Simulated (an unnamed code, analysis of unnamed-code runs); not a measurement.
# A hop of Cs in CsHgF3 (Pm-3m), charge −1, part 3 of 4

Wanted: path and barrier of a jump of Cs in CsHgF3 (Pm-3m) at charge −1. The case: V_Cs hop (4.5 Å), in a cell of 40 host atoms with 1 Cs taken out.

unnamed code; plane-wave PAW DFT, LDA; nudged elastic band between two relaxed defect structures at fixed charge in a uniform background.

So far: Starting point; Relaxation of the start point, charge −1; Relaxation of the end point, charge −1.

## 4. Nudged elastic band, charge −1

3 movable images are laid between the ends on a pair-potential path, which keeps atoms from colliding in the first guess. Each image feels the true force across the path and a spring force along it. The highest image is set to climb to the top of the path.

This step: plane-wave PAW DFT, LDA; nudged elastic band between two relaxed defect structures at fixed charge in a uniform background.

qm1.neb/input.yaml

```yaml
crystal:
  lattice:
    - [8.97904314, 0.0, 0.0]
    - [0.0, 8.97904314, 0.0]
    - [0.0, 0.0, 8.97904314]
  atoms:
    - { symbol: Cs, position: [0.00035471, -0.00056868, -0.00012355] }
    - { symbol: Hg, position: [0.25259017, 0.25180428, 0.25076666] }
    - { symbol: F, position: [0.00943669, 0.25057002, 0.25001735] }
    - { symbol: F, position: [0.25109521, 0.24683768, -0.01411729] }
    - { symbol: F, position: [0.24749886, 0.0036268, 0.25221706] }
    - { symbol: Cs, position: [0.00249337, -0.00068812, 0.50020871] }
    - { symbol: Hg, position: [0.25159003, 0.25108721, 0.74746926] }
    - { symbol: F, position: [-0.00827573, 0.24800088, 0.75161441] }
    - { symbol: F, position: [0.23868206, 0.24071314, 0.5111508] }
    - { symbol: F, position: [0.25110303, -0.00523232, 0.74684686] }
    - { symbol: Cs, position: [-0.00193931, 0.49953243, 0.00021273] }
    - { symbol: Hg, position: [0.25156895, 0.74782904, 0.25237075] }
    - { symbol: F, position: [-0.00897274, 0.7475869, 0.2504056] }
    - { symbol: F, position: [0.25013441, 0.75230806, 0.01386962] }
    - { symbol: F, position: [0.23680522, 0.49626506, 0.23125823] }
    - { symbol: Cs, position: [0.00036839, 0.49942133, 0.5002202] }
    - { symbol: Hg, position: [0.25256167, 0.74706514, 0.74910682] }
    - { symbol: F, position: [0.00891045, 0.75174568, 0.74974751] }
    - { symbol: F, position: [0.23959106, 0.75814522, 0.4887496] }
    - { symbol: F, position: [0.23336498, 0.50310959, 0.766259] }
    - { symbol: Cs, position: [0.50024277, -0.00046868, -0.00044341] }
    - { symbol: Hg, position: [0.74895346, 0.25183912, 0.2516218] }
    - { symbol: F, position: [0.4926259, 0.23518973, 0.23655965] }
    - { symbol: F, position: [0.75064728, 0.25206563, -0.00451463] }
    - { symbol: F, position: [0.7513727, 0.01374237, 0.24730094] }
    - { symbol: Cs, position: [0.50055323, -0.00060677, 0.50021689] }
    - { symbol: Hg, position: [0.7480654, 0.25029244, 0.74763855] }
    - { symbol: F, position: [0.50742014, 0.23573078, 0.76227946] }
    - { symbol: F, position: [0.76616371, 0.23239447, 0.50354366] }
    - { symbol: F, position: [0.74840613, -0.01434402, 0.75247999] }
    - { symbol: Cs, position: [0.49996437, 0.49933517, -0.00036744] }
    - { symbol: Hg, position: [0.74784106, 0.7486163, 0.25234948] }
    - { symbol: F, position: [0.50779877, 0.76542874, 0.23762564] }
    - { symbol: F, position: [0.75159891, 0.74704262, 0.00441499] }
    - { symbol: F, position: [0.75973128, 0.48790671, 0.24072463] }
    - { symbol: Hg, position: [0.74895898, 0.74696569, 0.74836622] }
    - { symbol: F, position: [0.4931457, 0.75991375, 0.76611577] }
    - { symbol: F, position: [0.76482587, 0.76697755, 0.49660677] }
    - { symbol: F, position: [0.76286989, 0.51046136, 0.7584381] }
total_charge: -1
basis:
  ecutwfc: 420
  xc_grid: 2
hamiltonian:
  xc: lda
kpoints:
  mp_grid: { grid: [1, 1, 1] }
scf:
  occupations: { method: fixed }
  max_iter: 60
output:
  forces: true
neb:
  images: 3
  f_tol: 0.05
  climbing: true
  initial_path: idpp
  max_iterations: 45
  order_check: true
  optimiser: lbfgs
  final_atoms:
    - { symbol: Cs, position: [-0.00202607, -0.00576161, -0.00011542] }
    - { symbol: Hg, position: [0.2524327, 0.24195708, 0.25076552] }
[... 2 atom lines left out ...]
    - { symbol: F, position: [0.23459688, -0.00180818, 0.23313084] }
[... 4 atom lines left out ...]
    - { symbol: F, position: [0.23495416, -0.00997217, 0.76658863] }
[... 1 atom line left out ...]
    - { symbol: Hg, position: [0.25135599, 0.74590678, 0.25248551] }
[... 4 atom lines left out ...]
    - { symbol: Hg, position: [0.25259103, 0.7467243, 0.74920008] }
[... 1 atom line left out ...]
    - { symbol: F, position: [0.23973539, 0.73508002, 0.48842908] }
[... 6 atom lines left out ...]
    - { symbol: Cs, position: [0.50065003, -0.50571202, 0.50028839] }
[... 3 atom lines left out ...]
    - { symbol: F, position: [0.76057468, -0.01683245, 0.75938805] }
[... 1 atom line left out ...]
    - { symbol: Hg, position: [0.74766727, 0.74506626, 0.25250325] }
    - { symbol: F, position: [0.50725, 0.72935074, 0.2374923] }
[... 2 atom lines left out ...]
    - { symbol: Hg, position: [0.74886924, 0.7466237, 0.74850576] }
    - { symbol: F, position: [0.49357161, 0.73128836, 0.76528199] }
    - { symbol: F, position: [0.76514069, 0.72687453, 0.49639843] }
    - { symbol: F, position: [0.75002266, 0.50797229, 0.75241279] }
```

Started as:

```console
$ dft run input.yaml --threads 4 --pin off --max-ram 7536MiB --backend cpu --events-out ev --progress --plain --runs-dir out
```

Numbers of over 12 decimals in the logs are rounded to 6 here.

Log:

```text
[...]
Warning: neb: disabling space-group detection — the band's intermediate images generally break the endpoint symmetry, so no spatial operation reduces the k-mesh or symmetrises the density, except that a semilocal band can use its path's symmetry ahead of [...]
Warning: between the path's two end points as given, atom 25 moves 4.535 Å, but a periodic copy of its final position lies 4.444 Å from its initial position (atoms with a nearer copy: 1). The path is placed between the positions as given. [...]
[...]
parallel-image band execution: 3 concurrent image workers
NEB image 0
Crystal: 39 atoms, lattice volume = 723.919 Å³
Basis set: ecut = 420 eV, 14147 PW (Γ), exchange–correlation on 128×128×128 points (8 copies of the dense FFT grid, shifted against one another)
Bands: 236, of which v1, the nominal top of the filled ones, is band 196 counted from 1 (195 counted from 0)
Symmetry: 1 space group operations
k-points: 1
[...]
SCF iter   1: F=—  HF=-165768.166907 eV  |F-HF|=—  |Δ(HF+E_count)|=         —  Δρ=2.65e-2  dr2=3.71e0  ethr=1.77e-3  ⟨swp⟩=4.0  Hψ=726  notcnv=0  defer=36
[...]
SCF iter  11: F=-165767.079518 eV  HF=-165767.079518 eV  |F-HF|=1.74e-8  |Δ(HF+E_count)|=   4.26e-7  Δρ=4.05e-6  dr2=9.93e-8  ethr=2.55e-11  ⟨swp⟩=4.0  Hψ=785  notcnv=0
SCF 1 converged in 11 iterations: F = -165767.079518 eV  dr2 = 9.93e-8
[...]
NSCF: frozen V_eff on 1 k-points
NEB image 4
SCF iter   1: F=—  HF=-165768.168099 eV  |F-HF|=—  |Δ(HF+E_count)|=         —  Δρ=2.66e-2  dr2=3.71e0  ethr=1.77e-3  ⟨swp⟩=4.0  Hψ=726  notcnv=0  defer=36
[...]
SCF iter  12: F=-165767.079562 eV  HF=-165767.079562 eV  |F-HF|=4.19e-9  |Δ(HF+E_count)|=   2.02e-8  Δρ=1.50e-6  dr2=1.76e-8  ethr=2.55e-11  ⟨swp⟩=4.0  Hψ=660  notcnv=0
SCF 2 converged in 12 iterations: F = -165767.079562 eV  dr2 = 1.76e-8
[...]
NEB end point (image 0): max|allowed force component| = 7.712e-3 eV/Å (the criterion of neb.relax_end_points is 1.000e-2)
NEB end point (image 4): max|allowed force component| = 3.392e-3 eV/Å (the criterion of neb.relax_end_points is 1.000e-2)
NEB image 1
SCF iter   1: F=—  HF=-165767.447785 eV  |F-HF|=—  |Δ(HF+E_count)|=         —  Δρ=2.65e-2  dr2=3.71e0  ethr=1.77e-3  ⟨swp⟩=5.0  Hψ=728  notcnv=0  defer=36
[...]
SCF iter  12: F=-165766.359441 eV  HF=-165766.359441 eV  |F-HF|=2.11e-8  |Δ(HF+E_count)|=   9.27e-8  Δρ=1.64e-6  dr2=2.76e-8  ethr=2.55e-11  ⟨swp⟩=4.0  Hψ=707  notcnv=0
SCF 3 converged in 12 iterations: F = -165766.359441 eV  dr2 = 2.76e-8
NEB image 2
SCF iter   1: F=—  HF=-165766.522618 eV  |F-HF|=—  |Δ(HF+E_count)|=         —  Δρ=2.66e-2  dr2=3.75e0  ethr=1.77e-3  ⟨swp⟩=5.0  Hψ=733  notcnv=0  defer=36
[...]
SCF iter  12: F=-165765.426119 eV  HF=-165765.426119 eV  |F-HF|=6.40e-10  |Δ(HF+E_count)|=   4.62e-8  Δρ=1.75e-6  dr2=2.86e-8  ethr=2.55e-11  ⟨swp⟩=4.0  Hψ=650  notcnv=0
SCF 4 converged in 12 iterations: F = -165765.426119 eV  dr2 = 2.86e-8
NEB image 3
SCF iter   1: F=—  HF=-165767.447549 eV  |F-HF|=—  |Δ(HF+E_count)|=         —  Δρ=2.65e-2  dr2=3.71e0  ethr=1.77e-3  ⟨swp⟩=5.0  Hψ=728  notcnv=0  defer=36
[...]
SCF iter  12: F=-165766.359038 eV  HF=-165766.359038 eV  |F-HF|=2.05e-8  |Δ(HF+E_count)|=   9.03e-8  Δρ=1.59e-6  dr2=2.71e-8  ethr=2.55e-11  ⟨swp⟩=4.0  Hψ=724  notcnv=0
SCF 5 converged in 12 iterations: F = -165766.359038 eV  dr2 = 2.71e-8
NEB iter   1: max|band force component| = 1.498e0 eV/Å  barrier→ = 1.6534 eV  barrier← = 1.6534 eV  Δτ_max = 0.0229 Å  (59 SCF iters)
NEB image 1
[...]
iter 1 solved again at ethr=4.43e-7 eV; its pass at ethr=3.10e-3 eV (dr2=1.74e-3 eV) is discarded
[...]
SCF iter   7: F=-165766.380501 eV  HF=-165766.380501 eV  |F-HF|=3.38e-9  |Δ(HF+E_count)|=   6.58e-9  Δρ=1.91e-6  dr2=3.88e-8  ethr=2.55e-11  ⟨swp⟩=4.0  Hψ=726  notcnv=0
SCF 6 converged in 7 iterations: F = -165766.380501 eV  dr2 = 3.88e-8
NEB image 2
[...]
SCF iter   8: F=-165765.498363 eV  HF=-165765.498363 eV  |F-HF|=9.40e-9  |Δ(HF+E_count)|=   1.05e-8  Δρ=2.19e-6  dr2=3.01e-8  ethr=2.55e-11  ⟨swp⟩=4.0  Hψ=612  notcnv=0
SCF 7 converged in 8 iterations: F = -165765.498363 eV  dr2 = 3.01e-8
NEB image 3
[...]
SCF iter   7: F=-165766.380026 eV  HF=-165766.380026 eV  |F-HF|=3.32e-9  |Δ(HF+E_count)|=   7.48e-9  Δρ=1.90e-6  dr2=3.83e-8  ethr=2.55e-11  ⟨swp⟩=4.0  Hψ=726  notcnv=0
SCF 8 converged in 7 iterations: F = -165766.380026 eV  dr2 = 3.83e-8
NEB iter   2: max|band force component| = 1.210e0 eV/Å  barrier→ = 1.5812 eV  barrier← = 1.5812 eV  Δτ_max = 0.1263 Å  (22 SCF iters)
NEB image 1
[...]
SCF iter  10: F=-165766.469327 eV  HF=-165766.469327 eV  |F-HF|=1.43e-8  |Δ(HF+E_count)|=  2.91e-10  Δρ=1.45e-6  dr2=1.85e-8  ethr=2.55e-11  ⟨swp⟩=4.0  Hψ=643  notcnv=0
SCF 9 converged in 10 iterations: F = -165766.469327 eV  dr2 = 1.85e-8
NEB image 2
[...]
SCF iter  10: F=-165765.683671 eV  HF=-165765.683671 eV  |F-HF|=2.22e-8  |Δ(HF+E_count)|=   3.14e-8  Δρ=1.86e-6  dr2=4.06e-8  ethr=2.55e-11  ⟨swp⟩=4.0  Hψ=724  notcnv=0
SCF 10 converged in 10 iterations: F = -165765.683671 eV  dr2 = 4.06e-8
NEB image 3
[...]
SCF iter  10: F=-165766.468135 eV  HF=-165766.468135 eV  |F-HF|=1.39e-8  |Δ(HF+E_count)|=   1.57e-9  Δρ=1.45e-6  dr2=1.83e-8  ethr=2.55e-11  ⟨swp⟩=4.0  Hψ=643  notcnv=0
SCF 11 converged in 10 iterations: F = -165766.468135 eV  dr2 = 1.83e-8
NEB iter   3: max|band force component| = 2.333e-1 eV/Å  barrier→ = 1.3958 eV  barrier← = 1.3959 eV  CI = image 2  Δτ_max = 0.0037 Å  (30 SCF iters)
[... from here on, the SCF cycles and remarks between the steps are left out ...]
NEB iter   4: max|band force component| = 1.548e-1 eV/Å  barrier→ = 1.3903 eV  barrier← = 1.3903 eV  CI = image 2  Δτ_max = 0.0353 Å  (18 SCF iters)
NEB iter   5: max|band force component| = 3.176e-1 eV/Å  barrier→ = 1.3612 eV  barrier← = 1.3612 eV  CI = image 2  Δτ_max = 0.0046 Å  (27 SCF iters)
NEB iter   6: max|band force component| = 2.268e-1 eV/Å  barrier→ = 1.3567 eV  barrier← = 1.3567 eV  CI = image 2  Δτ_max = 0.0240 Å  (16 SCF iters)
NEB iter   7: max|band force component| = 1.904e-1 eV/Å  barrier→ = 1.3438 eV  barrier← = 1.3439 eV  CI = image 2  Δτ_max = 0.0175 Å  (24 SCF iters)
NEB iter   8: max|band force component| = 2.912e-1 eV/Å  barrier→ = 1.3362 eV  barrier← = 1.3362 eV  CI = image 2  Δτ_max = 0.0046 Å  (24 SCF iters)
[...]
SCF iter  10: F=-165765.786162 eV  HF=-165765.786162 eV  |F-HF|=8.73e-11  |Δ(HF+E_count)|=  9.31e-10  Δρ=2.79e-7  dr2=5.50e-10  ethr=1.00e-12  ⟨swp⟩=4.0  Hψ=643  notcnv=0
SCF 114 converged in 10 iterations: F = -165765.786162 eV  dr2 = 5.50e-10
NEB point 19 about image 2
SCF iter   1: F=—  HF=-165765.799202 eV  |F-HF|=—  |Δ(HF+E_count)|=         —  Δρ=3.36e-3  dr2=3.00e-2  ethr=1.13e-4  ⟨swp⟩=4.0  Hψ=502  notcnv=0  defer=36
[...]
SCF iter  10: F=-165765.787550 eV  HF=-165765.787550 eV  |F-HF|=2.91e-10  |Δ(HF+E_count)|=  9.31e-10  Δρ=2.55e-7  dr2=5.12e-10  ethr=1.00e-12  ⟨swp⟩=4.0  Hψ=632  notcnv=0
SCF 115 converged in 10 iterations: F = -165765.787550 eV  dr2 = 5.12e-10
NEB point between images 0 and 1
[...]
SCF iter  12: F=-165766.925815 eV  HF=-165766.925815 eV  |F-HF|=8.38e-8  |Δ(HF+E_count)|=   6.98e-8  Δρ=1.61e-6  dr2=2.57e-8  ethr=2.55e-11  ⟨swp⟩=2.0  Hψ=793  notcnv=0
SCF 116 converged in 12 iterations: F = -165766.925815 eV  dr2 = 2.57e-8
NEB point between images 1 and 2
[...]
SCF iter  12: F=-165766.056236 eV  HF=-165766.056236 eV  |F-HF|=3.12e-8  |Δ(HF+E_count)|=   4.66e-8  Δρ=2.03e-6  dr2=3.01e-8  ethr=2.55e-11  ⟨swp⟩=4.0  Hψ=671  notcnv=0
SCF 117 converged in 12 iterations: F = -165766.056236 eV  dr2 = 3.01e-8
NEB point between images 2 and 3
[...]
SCF iter  12: F=-165766.056713 eV  HF=-165766.056713 eV  |F-HF|=4.58e-8  |Δ(HF+E_count)|=   9.60e-8  Δρ=1.94e-6  dr2=2.77e-8  ethr=2.55e-11  ⟨swp⟩=4.0  Hψ=694  notcnv=0
SCF 118 converged in 12 iterations: F = -165766.056713 eV  dr2 = 2.77e-8
NEB point between images 3 and 4
[...]
SCF iter  12: F=-165766.925727 eV  HF=-165766.925727 eV  |F-HF|=8.17e-8  |Δ(HF+E_count)|=   6.69e-8  Δρ=1.60e-6  dr2=2.53e-8  ethr=2.55e-11  ⟨swp⟩=2.0  Hψ=793  notcnv=0
SCF 119 converged in 12 iterations: F = -165766.925727 eV  dr2 = 2.53e-8
NEB point between images 0 and 1
[...]
SCF iter  12: F=-165767.034026 eV  HF=-165767.034026 eV  |F-HF|=2.17e-7  |Δ(HF+E_count)|=   9.04e-8  Δρ=3.55e-6  dr2=9.60e-8  ethr=2.55e-11  ⟨swp⟩=3.0  Hψ=960  notcnv=0
SCF 120 converged in 12 iterations: F = -165767.034026 eV  dr2 = 9.60e-8
NEB point between images 0 and 1
[...]
SCF iter  11: F=-165766.773618 eV  HF=-165766.773618 eV  |F-HF|=1.21e-8  |Δ(HF+E_count)|=   3.73e-7  Δρ=4.01e-6  dr2=8.33e-8  ethr=2.55e-11  ⟨swp⟩=4.0  Hψ=725  notcnv=0
SCF 121 converged in 11 iterations: F = -165766.773618 eV  dr2 = 8.33e-8
NEB point between images 3 and 4
[...]
SCF iter  11: F=-165766.773547 eV  HF=-165766.773547 eV  |F-HF|=1.18e-8  |Δ(HF+E_count)|=   3.70e-7  Δρ=4.00e-6  dr2=8.30e-8  ethr=2.55e-11  ⟨swp⟩=4.0  Hψ=725  notcnv=0
SCF 122 converged in 11 iterations: F = -165766.773547 eV  dr2 = 8.30e-8
NEB point between images 3 and 4
[...]
SCF iter  12: F=-165767.034255 eV  HF=-165767.034255 eV  |F-HF|=2.16e-7  |Δ(HF+E_count)|=   9.89e-8  Δρ=3.53e-6  dr2=9.55e-8  ethr=2.55e-11  ⟨swp⟩=3.0  Hψ=893  notcnv=0
SCF 123 converged in 12 iterations: F = -165767.034255 eV  dr2 = 9.55e-8
NEB iter  31: max|band force component| = 4.480e-2 eV/Å  barrier→ = 1.2926 eV  barrier← = 1.2926 eV  CI = image 2  Δτ_max = 0.0000 Å  (327 SCF iters)
SCF converged after 7 iterations
Free energy (F): -165765.786957 eV
[...]
Internal energy: -165765.786957 eV  (E = F + TS)
E sigma→0 (E₀):  -165765.786957 eV
Fermi energy:    5.540443 eV
[...]
--- Forces (eV/Å), atoms counted from 1 ---
  atom   1  Cs    -0.00010730    -0.00868846    -0.00039726
  atom   2  Hg     0.01493518    -0.00009918    -0.00060145
  [... 9 atoms left out ...]
  atom  12  Hg     0.00869144     0.00003679    -0.03589296
  [... 4 atoms left out ...]
  atom  17  Hg     0.00339865    -0.00007044    -0.02083773
  [... 1 atom left out ...]
  atom  19  F     -0.00370404     0.00000499     0.02430828
  [... 6 atoms left out ...]
  atom  26  Cs     0.00134123    -0.00010461    -0.00514755
  [... 3 atoms left out ...]
  atom  30  F     -0.00489592     0.00771435    -0.00471430
  [... 1 atom left out ...]
  atom  32  Hg    -0.01093661    -0.00001905    -0.00894543
  atom  33  F     -0.00532958    -0.00018484    -0.00347730
  [... 2 atoms left out ...]
  atom  36  Hg     0.00080693     0.00023931     0.00154448
  atom  37  F      0.00122651     0.00037888    -0.00382355
  atom  38  F      0.00413342    -0.00006843     0.01553614
  [... 1 atom left out ...]
  max |Σ_I F_I| component: 4.44e-5 eV/Å
--- Band table (eV) ---
[...]
this run last wrote the band of iteration 31 to <dir>
--- NEB band (5 images, 31 band iterations, 959 SCF iterations) ---
  forward barrier  = 1.292561 eV
  backward barrier = 1.292606 eV
  climbing image's point = a first-order saddle point (lowest curvatures found: -1.56 and 0.03 eV/Å²)
  energies are F+E_penalty+E_count in eV, relative to image 0
  image     s (Å)  Δ vs image 0  max|band force component| (eV/Å)
      0    0.0000      0.000000                                 —
      1    1.2437      0.497412                          3.251e-2
  *   2    2.4853      1.292561                          4.480e-2
      3    3.7278      0.496815                          3.274e-2
      4    4.9725     -0.000045                                 —
  saddle-point geometry (image 2):
  cell:  # Å, volume = 723.9193 Å³
    - [8.97904314, 0.0, 0.0]
    - [0.0, 8.97904314, 0.0]
    - [0.0, 0.0, 8.97904314]
  atoms:
    - { symbol: Cs, position: [-0.000904, -0.002953, -5.320691721450944e-5] }
    - { symbol: Hg, position: [0.255348, 0.246863, 0.252039] }
    - { symbol: F, position: [0.024050, 0.247323, 0.249495] }
    - { symbol: F, position: [0.250125, 0.246639, -0.021878] }
    - { symbol: F, position: [0.246592, -0.009037, 0.245858] }
    - { symbol: Cs, position: [-1.6093314353415223e-5, 4.5870379513773895e-5, 0.500907] }
    - { symbol: Hg, position: [0.252880, 0.246810, 0.745204] }
    - { symbol: F, position: [-0.019373, 0.246283, 0.752659] }
    - { symbol: F, position: [0.231471, 0.247094, 0.515167] }
    - { symbol: F, position: [0.246713, -0.008522, 0.752215] }
    - { symbol: Cs, position: [-0.000920, 0.496700, -0.000121] }
    - { symbol: Hg, position: [0.245668, 0.746885, 0.248543] }
    - { symbol: F, position: [-0.003623, 0.745937, 0.232976] }
    - { symbol: F, position: [0.235746, 0.747476, 0.002727] }
    - { symbol: F, position: [0.247797, 0.502810, 0.245268] }
    - { symbol: Cs, position: [-0.000240, 0.493589, 0.500666] }
    - { symbol: Hg, position: [0.245890, 0.746786, 0.755215] }
    - { symbol: F, position: [-0.000663, 0.748169, 0.765370] }
    - { symbol: F, position: [0.199338, 0.746618, 0.499345] }
    - { symbol: F, position: [0.245015, 0.502126, 0.752919] }
    - { symbol: Cs, position: [0.501052, 0.000107, 0.000307] }
    - { symbol: Hg, position: [0.747901, 0.246839, 0.254903] }
    - { symbol: F, position: [0.483828, 0.246361, 0.230788] }
    - { symbol: F, position: [0.753734, 0.246980, 0.011230] }
    - { symbol: F, position: [0.755169, 0.002248, 0.244486] }
    - { symbol: Cs, position: [0.498589, -0.253297, 0.502888] }
    - { symbol: Hg, position: [0.745660, 0.246797, 0.747231] }
    - { symbol: F, position: [0.514782, 0.247432, 0.771451] }
    - { symbol: F, position: [0.778544, 0.246692, 0.492754] }
    - { symbol: F, position: [0.750052, -0.012738, 0.750643] }
    - { symbol: Cs, position: [0.501167, 0.493467, 0.000909] }
    - { symbol: Hg, position: [0.752479, 0.746901, 0.247540] }
    - { symbol: F, position: [0.505178, 0.747235, 0.202796] }
    - { symbol: F, position: [0.764358, 0.746638, 0.004285] }
    - { symbol: F, position: [0.754152, 0.491473, 0.244877] }
    - { symbol: Hg, position: [0.752271, 0.746800, 0.753834] }
    - { symbol: F, position: [0.498068, 0.746242, 0.802579] }
    - { symbol: F, position: [0.798787, 0.746965, 0.492333] }
    - { symbol: F, position: [0.751603, 0.506350, 0.750499] }
```

The job ended after 6.4 min (4 threads of AMD EPYC 7R43, shared host; peak memory 1.9 GiB).

Images along the path:

```csv
image,path (Å),energy (eV),"Cs26: x, y, z (Å)"
0,0.000,0.0000,"4.494, -0.005, 4.491"
1,1.244,0.4974,"4.477, -1.068, 4.510"
2,2.485,1.2926,"4.477, -2.274, 4.515"
3,3.728,0.4968,"4.478, -3.481, 4.508"
4,4.972,0.0000,"4.495, -4.541, 4.492"
```

Read from the output:

- free energy: -165765.7870 eV
- barrier forward: 1.293 eV
- barrier backward: 1.293 eV
- end less start: -4.45e-5 eV
- hop length: 4.535 Å

Track of the atom that was set to move:

```
image  x (Å)   y (Å)  z (Å)  nearest neighbour  distance (Å)
    0  4.494  -0.005  4.491                  F          3.15
    1  4.477  -1.068   4.51                  F         2.821
    2  4.477  -2.274  4.515                  F         2.687
    3  4.478  -3.481  4.508                  F         2.821
    4  4.495  -4.541  4.492                  F          3.16
```

The band met its tolerance of 0.05 eV/Å after 31 iterations, with image 2 on top (the start counts as 0). Cs26, which moves farthest between the ends, has 12 F at 3.15 to 3.21 Å nearest at the start and 4 F at 2.69 Å at the top. In at least one step between neighbouring images a covalent bond changes partner or an atom goes far. The images sample such a step coarsely, so the top may lie higher.

(Continued in part 4 of 4.)

[Logs are printed without paths, hosts, clocks, repeated set-up lines and the standing remarks that a program may print on its own settings, such as how far it seeks lower states.]

[Hosts, paths, dates, database ids (printed as entryN), source tags and the programs' standing remarks are cut or masked in the printed files.]
